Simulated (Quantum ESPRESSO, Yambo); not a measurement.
Planning a run of Quantum ESPRESSO 7.5 on FeS2 (Marcasite). The input:

```
&control
  calculation = 'nscf'
  prefix = 'x'
  outdir = 'o'
  pseudo_dir = 'pseudo'
/
&system
  ibrav = 0
  nat = 6
  ntyp = 2
  ecutwfc = 82.0
  nbnd = 165
  force_symmorphic = .true.
/
&electrons
  conv_thr = 1e-9
  electron_maxstep = 80
  diago_full_acc = .true.
  diago_thr_init = 5e-6
/
ATOMIC_SPECIES
  Fe 55.845 Fe.upf
  S 32.06 S.upf
CELL_PARAMETERS angstrom
  4.4400000000 0.0000000000 0.0000000000
  0.0000000000 5.3900000000 0.0000000000
  0.0000000000 0.0000000000 3.3700000000
ATOMIC_POSITIONS crystal
  Fe 0.0000000000 0.0000000000 0.0000000000
  Fe 0.5000000000 0.5000000000 0.5000000000
  S 0.2030000000 0.3750000000 0.0000000000
  S 0.2970000000 0.8750000000 0.5000000000
  S 0.7970000000 0.6250000000 0.0000000000
  S 0.7030000000 0.1250000000 0.5000000000
K_POINTS automatic
  4 4 6 0 0 0
```

The database entry behind the starting cell differs from later determinations by our own check (an axis about 0.6 % short against later determinations), so it need not match the best structure at ambient conditions.

```sh
OMP_NUM_THREADS=1 mpirun -n 4 pw.x -nk 4 -in pw.in > pw.out
```

**Question.** Estimate wall time and host memory on 4 MPI ranks of Intel Xeon 6975P-C (Granite Rapids), shared host.

It took 91 s; on shared hardware allow 45 s to 3 min. Peak host memory was 0.66 GiB.

[Paths, hosts, dates, memory and timing lines, banners, echoed tables and standing remarks are left out of the program output.]

[Logs are printed without paths, hosts, clocks, repeated set-up lines and the standing remarks that a program may print on its own settings, such as how far it seeks lower states.]

[Runs of the session that timed out or met a known fault of the program may be left out.]

[Hosts, paths, dates, database ids (printed as entryN), source tags and the programs' standing remarks are cut or masked in the printed files.]
